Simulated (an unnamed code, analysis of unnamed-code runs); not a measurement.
# A defect in a sheet: Rh_Cl (site 2) in monolayer RhCl3, part 2 of 2

Question: what does Rh_Cl (site 2) cost in monolayer RhCl3, which spin state does it take, and where do its states lie against the vacuum level? Model: a cell of 32 host atoms with 1 Cl taken out and 1 Rh put in, with vacuum above and below.

unnamed code; plane-wave PAW DFT, PBEsol and HSE06; supercells relaxed in a periodic cell with vacuum, the primitive cell and the final single points with the Coulomb interaction cut along the normal.

So far. Step 6 (Energies and states on the vacuum scale): Under PBEsol at the zone centre alone, the highest filled state is spread over 2 of 32 atoms, and the lowest empty one, 0.60 eV above it, is spread over 5 of 32 atoms.

### Step 6. Energies and states on the vacuum scale (continued)

Smooth density of the lowest empty band in the ca plane at fractional y = 0.498, through the centre, with atoms of Cl and Rh within 0.45 Å of it.

Ten steps, logarithmic in the rise over the least value, from '0' (0.00 Å⁻³) to '9' (0.18 Å⁻³), each cell a mean:
```
00000000000000000000000000036641000000000000
00000000000000000000000001332432000000000000
00000000000000000000000023895000000000000000
00000000000000000000000267994210000000000000
00000000000000000001111136867410000000000000
00000000000000000012334447852100000000000000
00000000000000000113455433431000000000000000
00000000000000000123565344100000000000000000
00000000000000000013443574000000000000000000
00000000000000000001112431011022100000000000
00000000000000000000001101463565310000000000
00000000000000000000000013675986421000000000
00000000000000000000000001325876421000000000
00000000000000000000000014445554210000000000
00000000000000000000001237853332100000000000
00000000000000000000002447851011000000000000
00000000000000000000000289652000000000000000
00000000000000000000011266400000000000000000
00000000000000000000024421000000000000000000
00000000000000000001223431000000000000000000
00000000000000000013553121000111100000000000
00000000000000000012343000001233210000000000
00000000000000000001111000011365320000000000
00000000000000000000000000135344310000000000
```
Columns run along c (16.0 Å, from fractional 0.21 to 0.71 of the cell), rows up along a (11.9 Å). Atoms in or near the plane, at fractional coordinates: Cl at (0.54, 0.00), Cl at (0.46, 0.17), Rh at (0.49, 0.34), Cl at (0.53, 0.53), Rh at (0.51, 0.83).

Electrostatic potential energy in the ca plane at fractional y = 0.498, through the centre, with atoms of Cl and Rh within 0.45 Å of it. With pseudopotentials it is smooth inside the atoms' cores, unlike the true potential.

Ten even steps from '0' (-48 eV) to '9' (0 eV), each cell a mean:
```
99999999999999999999999999973004899999999999
99999999999999999999999998887678999999999999
99999999999999999999999974125899999999999999
99999999999999999999999840001699999999999999
99999999999999999999999840001799999999999999
99999999999999999999999974236899999999999999
99999999999999999999999988889999999999999999
99999999999999999999998778999999999999999999
99999999999999999999987446899999999999999999
99999999999999999999998667877789999999999999
99999999999999999999999888620158999999999999
99999999999999999999999998500038999999999999
99999999999999999999999998742368999999999999
99999999999999999999999887777899999999999999
99999999999999999999998510048999999999999999
99999999999999999999998200007999999999999999
99999999999999999999998400027999999999999999
99999999999999999999988754578999999999999999
99999999999999999999631378999999999999999999
99999999999999999998300048999999999999999999
99999999999999999998510169999999999999999999
99999999999999999999876789999889999999999999
99999999999999999999999999984125899999999999
99999999999999999999999999960001799999999999
```
Columns run along c (16.0 Å, from fractional 0.21 to 0.71 of the cell; values clipped at the 3rd and 97th percentile), rows up along a (11.9 Å). Atoms in or near the plane, at fractional coordinates: Cl at (0.54, 0.00), Cl at (0.46, 0.17), Rh at (0.49, 0.34), Cl at (0.53, 0.53), Rh at (0.51, 0.83).

Formation energy from total energies, with Cl (Cl2 molecule) and Rh (fcc) as references:

| total moment (μB) | formation energy (eV) |
| --- | --- |
| 0 | 4.43 |
| 2 | 4.57 |

At the limits that the elements set: 7.34 eV (Cl-rich) and 3.46 eV (Rh-rich); other compounds of these elements are not counted.

### Step 7. The same structures under HSE06

HSE06 on the structures relaxed with PBEsol shows how much of the energy belongs to the functional at a fixed structure; lattice and atoms are not at rest under it. Exact exchange opens the gap and binds carriers more tightly; the cell is sampled at its zone centre alone, to afford it.

Input file q0.point.hse06/input.yaml:

```yaml
crystal:
  lattice:
    - [11.91672137, -0.00254519, 0.0]
    - [-5.9556175, 10.32176704, 0.0]
    - [0.0, 0.0, 32.0]
  atoms:
    - { symbol: Rh, position: [0.34103829, 0.0037602, 0.49837073] }
    - { symbol: Rh, position: [0.00369481, 0.33512255, 0.49904376] }
[... 15 atom lines left out ...]
    - { symbol: Rh, position: [0.50382697, 0.34164473, 0.50061365] }
    - { symbol: Cl, position: [0.53236245, 0.52633986, 0.5288859] }
    - { symbol: Cl, position: [0.66382323, 0.35528922, 0.54422234] }
[... 1 atom line left out ...]
    - { symbol: Cl, position: [0.83727399, 0.35148407, 0.46465166] }
[... 1 atom line left out ...]
    - { symbol: Rh, position: [0.67257781, 0.58047211, 0.4767128] }
    - { symbol: Rh, position: [0.83443901, 0.51247364, 0.50754309] }
[... 6 atom lines left out ...]
    - { symbol: Cl, position: [0.6766516, 0.99549115, 0.45791912] }
  periodic: [true, true, false]
basis:
  ecutwfc: 420
  xc_grid: 2
hamiltonian:
  xc: hse06
kpoints:
  mp_grid: { grid: [1, 1, 1] }
scf:
  occupations: { method: fermi_dirac, width: 0.01 }
  max_iter: 60
output:
  forces: true
  eigenvalues: true
checkpoint:
  write: "../q0.point.hse06.run"
  compress: false
  write_wavefunctions: false
  write_every: 100000
```

Run with:

```
dft run input.yaml --threads 4 --pin off --max-ram 10362MiB --backend cpu --events-out ev --progress --plain --runs-dir out
```

Wall time 6.9 min (4 threads of Arm Neoverse V1, shared host); peak memory 5.5 GiB.

Formation energy from total energies, with Cl (Cl2 molecule) and Rh (fcc) as references:

| total moment (μB) | formation energy (eV) |
| --- | --- |
| 0 | 3.95 |

At the limits that the elements set: 7.46 eV (Cl-rich) and 2.78 eV (Rh-rich); other compounds of these elements are not counted.

Against PBEsol the formation energy goes from 4.43 to 3.95 eV.

### Step 8. Summary of results

```
valence top of the perfect sheet below vacuum     : 6.48 eV
gap of the perfect sheet (PBEsol)                 : 1.75 eV
largest displacement, common shift taken out      : 1.13 Å
atoms nearest to the centre                       : Rh 1.13, Rh 2.35, Rh 2.39, Cl 2.90, Cl 3.17, Cl 3.20 Å
formation energy, elements as references (PBEsol) : 4.43 eV
formation energy, elements as references (HSE06)  : 3.95 eV
moment of the lowest state among those obtained   : 0 μB
```

Under PBEsol the neutral defect costs 4.43 eV against the perfect sheet and the elements' reference phases, lowest with the moment held at 0 μB; the state with 2 μB lies 0.14 eV higher. The two ended in unlike structures (atoms up to 0.7 Å apart), and neither moment was tried on the other's structure, so this difference is not that of the spin alone. Across PBEsol and HSE06 the formation energy spans 0.48 eV on one structure. Not obtained: single point, charge 0, HSE06 at 2 μB (time limit). Keep in mind: the images lie 11.9 Å apart in the plane; Kohn–Sham levels are not transition levels, and excitons, strong in sheets, are left out; the binding of the gas molecule that sets a chemical potential is uncorrected; a free-standing sheet, no substrate.

[Logs are printed without paths, hosts, clocks, repeated set-up lines and the standing remarks that a program may print on its own settings, such as how far it seeks lower states.]

[Hosts, paths, dates, database ids (printed as entryN), source tags and the programs' standing remarks are cut or masked in the printed files.]

[Maps of the electrostatic potential energy from the unnamed code leave out the sawtooth potential of an applied field or a dipole correction, so their vacuum need not be flat.]
